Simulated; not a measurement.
**Charge state −1 of P_C in SiC (P6_3mc)**

Wanted: the geometry of P_C at charge −1 in SiC (P6_3mc), and the states that it brings. We take a cell of 108 host atoms with 1 C taken out and 1 P put in.

Program: an electronic-structure code. Level of theory: plane-wave PAW DFT, r2SCAN; relaxation and single points of a defect supercell at fixed charge in a uniform background. Results are calculated unless marked as measured.

**1. Set-up**

The cell holds 108 atoms: 54 Si, 53 C and 1 P. Its edges and angles: a = 9.236 Å, b = 9.236 Å, c = 15.108 Å, α = 90.0°, β = 90.0°, γ = 120.0°. It derives from SiC (space group P6_3mc). Nearest the centre at fractional (0.556, 0.444, 0.542): P59 at 0.00 Å, Si89 at 1.89 Å, Si53 at 1.89 Å, Si101 at 1.89 Å, Si51 at 1.89 Å, C23 at 3.08 Å, C47 at 3.08 Å, C11 at 3.08 Å. The cell carries charge −1.

Known beforehand: the electronic dielectric constant, (7.09, 7.09, 7.35), and the static one, (10.43, 10.43, 10.95), computed on the host (DFPT, PBEsol, on the r2SCAN cell), and a cell off the functional's own equilibrium shifts the ionic part.

The cell's shortest repeat is 9.2 Å.

**2. Geometry, r2SCAN**

Random displacements of about 0.05 Å break the site symmetry at the start, so that the relaxation can reach a distorted minimum if there is one. Forces are taken at one point at (¼, ¼, ¼). The cell holds 1 electron more than the neutral one, with a uniform background that keeps it neutral on the whole.

Input file qm1.relax/input.yaml:

```yaml
crystal:
  lattice:
    - [9.23599493, 0.0, 0.0]
    - [-4.61799746, 7.99860624, 0.0]
    - [0.0, 0.0, 15.1078644]
  atoms:
    - { symbol: Si, position: [0.11111111, 0.22222222, 0.8329854] }
    - { symbol: Si, position: [0.22222222, 0.11111111, 0.3329854] }
    - { symbol: Si, position: [0.22222222, 0.11111111, 0.66650102] }
[... 1 atom line left out ...]
    - { symbol: Si, position: [0.0, 0.0, 0.49972248] }
[... 3 atom lines left out ...]
    - { symbol: C, position: [0.11111111, 0.22222222, 0.70799668] }
[... 1 atom line left out ...]
    - { symbol: C, position: [0.22222222, 0.11111111, 0.54152848] }
[... 2 atom lines left out ...]
    - { symbol: Si, position: [0.22222222, 0.44444444, 0.3329854] }
    - { symbol: Si, position: [0.22222222, 0.44444444, 0.66650102] }
[... 1 atom line left out ...]
    - { symbol: Si, position: [0.0, 0.33333333, 0.49972248] }
[... 5 atom lines left out ...]
    - { symbol: C, position: [0.22222222, 0.44444444, 0.54152848] }
[... 5 atom lines left out ...]
    - { symbol: Si, position: [0.0, 0.66666667, 0.49972248] }
[... 2 atom lines left out ...]
    - { symbol: C, position: [0.0, 0.66666667, 0.37436694] }
[... 4 atom lines left out ...]
    - { symbol: Si, position: [0.44444444, 0.22222222, 0.8329854] }
    - { symbol: Si, position: [0.55555556, 0.11111111, 0.3329854] }
    - { symbol: Si, position: [0.55555556, 0.11111111, 0.66650102] }
[... 1 atom line left out ...]
    - { symbol: Si, position: [0.33333333, 0.0, 0.49972248] }
[... 2 atom lines left out ...]
    - { symbol: C, position: [0.33333333, 0.0, 0.37436694] }
    - { symbol: C, position: [0.44444444, 0.22222222, 0.70799668] }
[... 1 atom line left out ...]
    - { symbol: C, position: [0.55555556, 0.11111111, 0.54152848] }
[... 1 atom line left out ...]
    - { symbol: Si, position: [0.44444444, 0.55555556, 0.8329854] }
    - { symbol: Si, position: [0.55555556, 0.44444444, 0.3329854] }
    - { symbol: Si, position: [0.55555556, 0.44444444, 0.66650102] }
[... 1 atom line left out ...]
    - { symbol: Si, position: [0.33333333, 0.33333333, 0.49972248] }
[... 2 atom lines left out ...]
    - { symbol: C, position: [0.33333333, 0.33333333, 0.37436694] }
    - { symbol: C, position: [0.44444444, 0.55555556, 0.70799668] }
[... 1 atom line left out ...]
    - { symbol: P, position: [0.55555556, 0.44444444, 0.54152848] }
[... 2 atom lines left out ...]
    - { symbol: Si, position: [0.55555556, 0.77777778, 0.3329854] }
    - { symbol: Si, position: [0.55555556, 0.77777778, 0.66650102] }
[... 1 atom line left out ...]
    - { symbol: Si, position: [0.33333333, 0.66666667, 0.49972248] }
[... 2 atom lines left out ...]
    - { symbol: C, position: [0.33333333, 0.66666667, 0.37436694] }
[... 2 atom lines left out ...]
    - { symbol: C, position: [0.55555556, 0.77777778, 0.54152848] }
[... 5 atom lines left out ...]
    - { symbol: Si, position: [0.66666667, 0.0, 0.49972248] }
[... 3 atom lines left out ...]
    - { symbol: C, position: [0.77777778, 0.22222222, 0.70799668] }
[... 3 atom lines left out ...]
    - { symbol: Si, position: [0.77777778, 0.55555556, 0.8329854] }
    - { symbol: Si, position: [0.88888889, 0.44444444, 0.3329854] }
    - { symbol: Si, position: [0.88888889, 0.44444444, 0.66650102] }
[... 1 atom line left out ...]
    - { symbol: Si, position: [0.66666667, 0.33333333, 0.49972248] }
[... 2 atom lines left out ...]
    - { symbol: C, position: [0.66666667, 0.33333333, 0.37436694] }
    - { symbol: C, position: [0.77777778, 0.55555556, 0.70799668] }
[... 1 atom line left out ...]
    - { symbol: C, position: [0.88888889, 0.44444444, 0.54152848] }
[... 2 atom lines left out ...]
    - { symbol: Si, position: [0.88888889, 0.77777778, 0.3329854] }
    - { symbol: Si, position: [0.88888889, 0.77777778, 0.66650102] }
[... 1 atom line left out ...]
    - { symbol: Si, position: [0.66666667, 0.66666667, 0.49972248] }
[... 2 atom lines left out ...]
    - { symbol: C, position: [0.66666667, 0.66666667, 0.37436694] }
    - { symbol: C, position: [0.77777778, 0.88888889, 0.70799668] }
[... 1 atom line left out ...]
    - { symbol: C, position: [0.88888889, 0.77777778, 0.54152848] }
    - { symbol: C, position: [0.77777778, 0.88888889, 0.04152848] }
  host:
    repeats: [3, 3, 1]
    atoms:
      - { symbol: Si, position: [0.33333333, 0.66666667, 0.8329854] }
      - { symbol: Si, position: [0.66666667, 0.33333333, 0.3329854] }
      # ... 10 more atoms of the perfect host
total_charge: -1
basis:
  ecutwfc: 500
  xc_grid: 2
hamiltonian:
  xc: r2scan
  pseudopotentials: { kind: paw, paw: { folder: soft_1 } }
kpoints:
  mp_grid: { grid: [1, 1, 1], shift: [0.25, 0.25, 0.25] }
scf:
  occupations: { method: fixed }
  max_iter: 100
output:
  forces: true
  charged_corrections:
    epsilon: [7.09, 7.09, 7.35]
    static_epsilon: [10.43, 10.43, 10.95]
    defect_position: [0.555556, 0.444444, 0.541528]
relax:
  f_tol: 0.02
  max_steps: 80
  random_displacement: { amplitude: 0.05, seed: 3532 }
checkpoint:
  write: "../qm1.relax.run"
  compress: false
  write_wavefunctions: true
  write_every: 100000
```

On the command line:

```bash
$ dft run input.yaml --threads 4 --pin off --max-ram 15073MiB --backend cpu --events-out ev --progress --plain --runs-dir out
```

Numbers of over 12 decimals in the logs are rounded to 6 here.

The program printed:

```text
[... repeated set-up lines and file paths are left out, and long positions are rounded to six places ...]
Engine: dft, x86_64-unknown-linux-gnu
Pseudopotentials: kind: paw
Pseudopotential: Si, paw, valence charge 4, recommended cutoff 500 eV (meta_gga), soft_1/Si.paw
Pseudopotential: C, paw, valence charge 4, recommended cutoff 500 eV (meta_gga), soft_1/C.paw
Pseudopotential: P, paw, valence charge 5, recommended cutoff 500 eV (meta_gga), soft_1/P.paw
Functional definition: r2SCAN
  parameter k0 = 0.174
  parameter k1 = 0.065
  parameter a1 = 4.9479
  exchange = r2scan_x(k0 = k0, k1 = k1, a1 = a1)
  correlation = r2scan_c
Crystal: 108 atoms, lattice volume = 1116.095 Å³
Basis set: ecut = 500 eV, 28399 PW (Γ), exchange–correlation on 144×144×240 points (8 copies of the dense FFT grid, shifted against one another)
Bands: 325, of which v1, the nominal top of the filled ones, is band 217 counted from 1 (216 counted from 0)
Symmetry: 1 space group operations
k-points: 1
Non-local potential: Si, projectors of the file, l = 0: 2, l = 1: 2, l = 2: 1
Non-local potential: C, projectors of the file, l = 0: 2, l = 1: 2, l = 2: 1
Non-local potential: P, projectors of the file, l = 0: 2, l = 1: 2, l = 2: 1
PAW form: soft (Blöchl's): semilocal exchange-correlation on the pseudo side does not see the compensation charge
PAW frozen core: Si, regenerated for the run's functional (the file was generated under x = pbe(κ = 0.804, μ = 0.219515), c = pbe(β = 0.066725))
PAW frozen core: C, regenerated for the run's functional (the file was generated under x = pbe(κ = 0.804, μ = 0.219515), c = pbe(β = 0.066725))
PAW frozen core: P, regenerated for the run's functional (the file was generated under x = pbe(κ = 0.804, μ = 0.219515), c = pbe(β = 0.066725))
PAW one-centre angular grid: Si, 302 points (default); XC on 160 Gauss nodes
PAW one-centre angular grid: C, 302 points (default); XC on 219 of its mesh's 2255 points in the sphere
PAW one-centre angular grid: P, 302 points (default); XC on 160 Gauss nodes
Initial density: superposition of atomic densities (chi_scale 0.1, normalization cell, long waves kept (reshape's long-wave potential 0.17 eV rms))
Initial wavefunctions: pseudopotential atomic-orbital guess
Functional: x = r2scan, c = r2scan; τ floored in thin density (d = 2e-4 eV/Å³)
SCF iter   1: F=—  HF=-48674.846493 eV  |F-HF|=—  |Δ(HF+E_count)|=         —  Δρ=1.30e-1  dr2=2.32e2  dr2_τ=2.69e1  ethr=3.10e-3  ⟨swp⟩=6.0  Hψ=1117  notcnv=0  defer=105
preconditioner: auto → Resta (q_TF=auto, 2.331 Å⁻¹)  ε∞=3.9  [insulator: Δε(μ)=0.278 eV  Ē_g=13.625 eV  n_scr=244 (ndim 8)  ℏωp=23.2 eV  f_vac=0.000  ε∞_Penn≈3.9]
SCF iter   2: F=—  HF=-48617.865884 eV  |F-HF|=—  |Δ(HF+E_count)|=    5.70e1  Δρ=4.87e-2  dr2=2.46e1  dr2_τ=2.63e0  ethr=3.10e-3  ⟨swp⟩=3.0  Hψ=679  notcnv=0  defer=104
SCF iter   3: F=—  HF=-48619.225550 eV  |F-HF|=—  |Δ(HF+E_count)|=    1.36e0  Δρ=1.83e-2  dr2=2.48e0  dr2_τ=8.57e-2  ethr=3.10e-3  ⟨swp⟩=2.0  Hψ=492  notcnv=0  defer=104
SCF iter   4: F=—  HF=-48619.702038 eV  |F-HF|=—  |Δ(HF+E_count)|=   4.76e-1  Δρ=1.85e-3  dr2=6.35e-2  dr2_τ=3.65e-3  ethr=5.71e-4  ⟨swp⟩=4.0  Hψ=443  notcnv=0  defer=106
SCF iter   5: F=—  HF=-48619.701272 eV  |F-HF|=—  |Δ(HF+E_count)|=   7.66e-4  Δρ=6.31e-4  dr2=1.11e-2  dr2_τ=2.33e-4  ethr=1.46e-5  ⟨swp⟩=4.0  Hψ=418  notcnv=0  defer=106
SCF iter   6: F=—  HF=-48619.701450 eV  |F-HF|=—  |Δ(HF+E_count)|=   1.78e-4  Δρ=2.26e-4  dr2=8.53e-4  dr2_τ=3.38e-5  ethr=2.55e-6  ⟨swp⟩=4.0  Hψ=501  notcnv=0  defer=106
SCF iter   7: F=—  HF=-48619.701077 eV  |F-HF|=—  |Δ(HF+E_count)|=   3.74e-4  Δρ=7.62e-5  dr2=7.95e-5  dr2_τ=4.23e-6  ethr=1.96e-7  ⟨swp⟩=4.0  Hψ=563  notcnv=0  defer=106
SCF iter   8: F=-48619.701088 eV  HF=-48619.701089 eV  |F-HF|=1.15e-6  |Δ(HF+E_count)|=   1.24e-5  Δρ=2.51e-5  dr2=7.30e-6  dr2_τ=1.68e-7  ethr=2.30e-9  ⟨swp⟩=6.0  Hψ=1068  notcnv=0
SCF 1 converged in 8 iterations: F = -48619.701088 eV  dr2 = 7.30e-6
  greatest PAW one-centre occupation: 0.832 electrons in one spin orbital (limit 2), on the P atom at site 58 (counted from 0), in its partial waves of l = 0
relax step   1: F+E_penalty+E_count = -48619.70108791 eV  Δ(F+E_penalty+E_count) = +0.000e0 eV  max|allowed force component| = 1.323e1 eV/Å  Δτ_max = 0.0000 Å  (8 SCF iters, dr2 threshold 1.00e-5 eV, accepted)
[... the SCF cycles and remarks between the steps are left out from here to the last step ...]
relax step   2: F+E_penalty+E_count = -48626.54290562 eV  Δ(F+E_penalty+E_count) = -6.842e0 eV  max|allowed force component| = 3.042e0 eV/Å  Δτ_max = 0.1970 Å  (7 SCF iters, dr2 threshold 1.00e-4 eV, accepted)
relax step   3: F+E_penalty+E_count = -48628.21486626 eV  Δ(F+E_penalty+E_count) = -1.672e0 eV  max|allowed force component| = 5.497e-1 eV/Å  Δτ_max = 0.1458 Å  (7 SCF iters, dr2 threshold 1.00e-4 eV, accepted)
relax step   4: F+E_penalty+E_count = -48628.27572319 eV  Δ(F+E_penalty+E_count) = -6.086e-2 eV  max|allowed force component| = 2.545e-1 eV/Å  Δτ_max = 0.0663 Å  (6 SCF iters, dr2 threshold 1.89e-5 eV, accepted)
relax step   5: F+E_penalty+E_count = -48628.34921216 eV  Δ(F+E_penalty+E_count) = -7.349e-2 eV  max|allowed force component| = 1.865e-1 eV/Å  Δτ_max = 0.0425 Å  (6 SCF iters, dr2 threshold 4.05e-6 eV, accepted)
relax step   6: F+E_penalty+E_count = -48628.36285517 eV  Δ(F+E_penalty+E_count) = -1.364e-2 eV  max|allowed force component| = 9.716e-2 eV/Å  Δτ_max = 0.0230 Å  (6 SCF iters, dr2 threshold 7.45e-6 eV, accepted)
relax step   7: F+E_penalty+E_count = -48628.36140183 eV  Δ(F+E_penalty+E_count) = +1.453e-3 eV  max|allowed force component| = 1.200e-1 eV/Å  Δτ_max = 0.0135 Å  (6 SCF iters, dr2 threshold 2.56e-6 eV, rejected (line search))
SCF iter   1: F=—  HF=-48628.369308 eV  |F-HF|=—  |Δ(HF+E_count)|=         —  Δρ=6.80e-4  dr2=4.83e-3  dr2_τ=4.39e-3  ethr=1.09e-5  ⟨swp⟩=6.0  Hψ=623  notcnv=0  defer=106
SCF iter   2: F=—  HF=-48628.369417 eV  |F-HF|=—  |Δ(HF+E_count)|=   1.09e-4  Δρ=3.85e-4  dr2=1.45e-3  dr2_τ=1.23e-5  ethr=1.11e-6  ⟨swp⟩=3.0  Hψ=552  notcnv=0  defer=106
SCF iter   3: F=—  HF=-48628.369286 eV  |F-HF|=—  |Δ(HF+E_count)|=   1.31e-4  Δρ=6.91e-5  dr2=4.06e-4  dr2_τ=3.27e-6  ethr=3.33e-7  ⟨swp⟩=2.0  Hψ=398  notcnv=0  defer=106
SCF iter   4: F=—  HF=-48628.369288 eV  |F-HF|=—  |Δ(HF+E_count)|=   1.68e-6  Δρ=3.35e-5  dr2=2.29e-5  dr2_τ=5.02e-7  ethr=9.35e-8  ⟨swp⟩=2.0  Hψ=307  notcnv=0  defer=106
SCF iter   5: F=—  HF=-48628.368833 eV  |F-HF|=—  |Δ(HF+E_count)|=   4.55e-4  Δρ=1.09e-5  dr2=1.42e-6  dr2_τ=3.94e-8  ethr=5.29e-9  ⟨swp⟩=3.0  Hψ=347  notcnv=0  defer=106
SCF iter   6: F=—  HF=-48628.368834 eV  |F-HF|=—  |Δ(HF+E_count)|=   5.38e-7  Δρ=2.85e-6  dr2=2.35e-7  dr2_τ=7.78e-9  ethr=3.28e-10  ⟨swp⟩=2.0  Hψ=384  notcnv=0  defer=106
SCF iter   7: F=-48628.368834 eV  HF=-48628.368834 eV  |F-HF|=2.52e-9  |Δ(HF+E_count)|=   1.95e-8  Δρ=8.15e-7  dr2=5.76e-9  dr2_τ=2.65e-10  ethr=2.30e-11  ⟨swp⟩=5.0  Hψ=927  notcnv=0
SCF 8 converged in 7 iterations: F = -48628.368834 eV  dr2 = 5.76e-9
relax step   8: F+E_penalty+E_count = -48628.36883364 eV  Δ(F+E_penalty+E_count) = -5.978e-3 eV  max|allowed force component| = 6.124e-3 eV/Å  Δτ_max = 0.0065 Å  (7 SCF iters, accepted)
NSCF: frozen V_eff on 1 k-points
the band table was solved once a step of the walk had ended and its energy, with any forces and stress, was formed, with the checks that follow a solve (1719 applications of the Hamiltonian). They found nothing against the state; [...]
iter 1 solved again at ethr=1.32e-12 eV; its pass at ethr=3.10e-3 eV (dr2=5.75e-9 eV) is discarded
SCF iter   1: F=—  HF=-48628.368834 eV  |F-HF|=—  |Δ(HF+E_count)|=         —  Δρ=8.16e-7  dr2=5.77e-9  dr2_τ=2.65e-10  ethr=1.32e-12  ⟨swp⟩=3.0  Hψ=1125  notcnv=0
SCF iter   2: F=-48628.368834 eV  HF=-48628.368834 eV  |F-HF|=1.44e-9  |Δ(HF+E_count)|=   2.42e-9  Δρ=4.92e-7  dr2=1.84e-9  dr2_τ=3.99e-11  ethr=1.32e-12  ⟨swp⟩=3.0  Hψ=551  notcnv=0
SCF 9 converged in 2 iterations: F = -48628.368834 eV  dr2 = 1.84e-9
NSCF: frozen V_eff on 1 k-points
the band table was solved once a step of the walk had ended and its energy, with any forces and stress, was formed, with the checks that follow a solve (1060 applications of the Hamiltonian). They found nothing against the state; [...]
SCF converged after 2 iterations
Free energy (F): -48628.368834 eV
Harris-Foulkes:  -48628.368834 eV  (|F-HF|=1.44e-9)
Internal energy: -48628.368834 eV  (E = F + TS)
E sigma→0 (E₀):  -48628.368834 eV
Fermi energy:    12.119389 eV
--- Per-component energies (eV) ---
  E_band       = 1411.542577
  E_kinetic    = 7233.533758
  E_local      = -5072.797277  (includes V_loc(G=0)·N_el)
  E_nonlocal   = 2396.974958
  E_hartree    = 1727.997266
  E_xc         = -5519.508678
  E_vxc        = -6392.562800  (∫ρ·V_xc dr)
  E_paw        = -33941.321858  (= ΣΔE_a)
  E_vpaw       = -506.969492  (= ΣTr[D̂ρ^β])
  E_aug_tail   = 0.000797  (compensation charges beyond the density's cutoff)
  E_vtau       = 297.368119  (kinetic-family band-sum trace: ∫τ·v_τ [+ j·A + Jᵃ·Aᵃ] dr)
  E_ewald      = -15447.716554
  E_core_change = -5.531245  (= ΣΔE_core)
  E_smearing   = -0.000000  (= −TS)
  E_closure    = 0.000000  (closes the sum)
  E_deformation_potential = -18.189690  (in the stress; not in F)
  Σ components = -48628.368834   (vs F -48628.368834, Δ=0.00e0)
--- Forces (eV/Å), atoms counted from 1 ---
  atom   1  Si     0.00131319     0.00459999     0.00139387
  atom   2  Si    -0.00127079    -0.00387342    -0.00006885
  [... 8 atoms left out ...]
  atom  11  C     -0.00013574    -0.00222859    -0.00072617
  [... 11 atoms left out ...]
  atom  23  C     -0.00113437    -0.00087021     0.00005612
  [... 23 atoms left out ...]
  atom  47  C      0.00070793    -0.00193510    -0.00092314
  [... 3 atoms left out ...]
  atom  51  Si    -0.00180178     0.00205020    -0.00067310
  [... 1 atom left out ...]
  atom  53  Si     0.00369360     0.00131597    -0.00081397
  [... 5 atoms left out ...]
  atom  59  P      0.00297224    -0.00238393    -0.00159377
  [... 11 atoms left out ...]
  atom  71  C     -0.00206839    -0.00073234    -0.00064943
  [... 17 atoms left out ...]
  atom  89  Si    -0.00347165     0.00400947    -0.00168694
  [... 11 atoms left out ...]
  atom 101  Si     0.00223597    -0.00074139     0.00052628
  [... 5 atoms left out ...]
  atom 107  C      0.00064184    -0.00220578    -0.00032248
  [... 1 atom left out ...]
  max |Σ_I F_I| component: 2.76e-2 eV/Å
--- Charged-cell corrections in eV (Makov–Payne, q = -1.000 e, ε = [10.430, 10.430, 10.950]) ---
  F (periodic)     = -48628.368834  (uncorrected; the corrections below are reported, never added to it)
  E_corr1          = +0.166523  (monopole, q²α_M/2ε̄L, of the cell on which ε is isotropic)
  F Makov-Payne    = -48628.202311  (F + E_corr1; no measured alignment; for a localised charge, not one spread in a band: unchecked)
  no potential alignment in this run, which stands beside a crystal: run the host's input off dft write-host-input, and read the two finished runs by dft place-levels (neither reads a slab, a wire or a sheet, whose cell leaves a vacuum)
--- Band table (eV) ---
  k-point 0: bands = ["-6.4137", "-6.1271", "-5.9343", "-5.9134", [... 317 left out ...] "18.1740", "18.2073", "18.2291", "18.2470"]
--- Relaxed structure (8 steps of the walk, 7 accepted, 0 SCFs on fresh bases) ---
  F+E_penalty+E_count = -48628.36883364 eV   max|allowed force component| = 6.124e-3 eV/Å
  atoms:
    - { symbol: Si, position: [0.111158, 0.218966, 0.832568] }
    - { symbol: Si, position: [0.219817, 0.111623, 0.330444] }
    [... 8 atoms left out ...]
    - { symbol: C, position: [0.217900, 0.106590, 0.542098] }
    [... 11 atoms left out ...]
    - { symbol: C, position: [0.218033, 0.444961, 0.541617] }
    [... 23 atoms left out ...]
    - { symbol: C, position: [0.553261, 0.106879, 0.541351] }
    [... 3 atoms left out ...]
    - { symbol: Si, position: [0.555510, 0.442482, 0.686586] }
    [... 1 atom left out ...]
    - { symbol: Si, position: [0.301947, 0.318305, 0.493522] }
    [... 5 atoms left out ...]
    - { symbol: P, position: [0.553790, 0.445677, 0.543295] }
    [... 11 atoms left out ...]
    - { symbol: C, position: [0.553895, 0.780920, 0.541601] }
    [... 17 atoms left out ...]
    - { symbol: Si, position: [0.678727, 0.319756, 0.494171] }
    [... 11 atoms left out ...]
    - { symbol: Si, position: [0.681245, 0.697718, 0.493471] }
    [... 5 atoms left out ...]
    - { symbol: C, position: [0.892590, 0.781163, 0.542060] }
    [... 1 atom left out ...]
```

It took 96 s on 4 threads of Intel Xeon 6975P-C (Granite Rapids), shared host; peak memory 3.1 GiB; 6 min of CPU time.

Step by step:

```csv
step,energy less that of the first step (eV),largest force component (eV/Å)
1,0.0000,13.2293
2,-6.8418,3.0422
3,-8.5138,0.5497
4,-8.5746,0.2545
5,-8.6481,0.1865
6,-8.6618,0.0972
7,-8.6603,0.1200
8,-8.6677,0.0061
```

Relaxation step 7 was tried and not accepted.

The atoms that moved most (Å, from the sites as typed, ahead of the random displacement, the mean shift of all atoms taken out):

```csv
atom,dx,dy,dz,length
Si51,0.012,-0.011,0.307,0.307
Si101,-0.005,0.253,-0.091,0.269
Si53,-0.217,-0.115,-0.090,0.262
Si89,0.178,-0.104,-0.081,0.221
C104,-0.017,0.051,-0.047,0.072
C45,0.008,-0.044,0.051,0.068
C93,0.040,0.010,0.050,0.065
C56,-0.040,0.011,-0.047,0.062
```

The largest force component ends at 0.0061 eV/Å, within the tolerance of 0.02 eV/Å. The energy fell by 8.67 eV, counted from the randomly displaced start.

Neighbours of P59 at the end:

```csv
atom,distance (Å)
Si89,2.139
Si53,2.150
Si101,2.152
Si51,2.165
C57,3.092
C71,3.096
C23,3.098
C107,3.114
C11,3.117
C95,3.121
C93,3.125
C47,3.127
C45,3.131
C92,3.157
C56,3.163
C104,3.172
```

[end of part 1 of 2]

[Logs are printed without paths, hosts, clocks, repeated set-up lines and the standing remarks that a program may print on its own settings, such as how far it seeks lower states.]

[Hosts, paths, dates, database ids (printed as entryN), source tags and the programs' standing remarks are cut or masked in the printed files.]

[A defect's name tells the site on which it was built; relaxed atoms can leave that site.]

[For some hosts the program warned that the k-mesh of the response run may be too coarse for force constants and the static dielectric constant; such warnings are not shown here.]
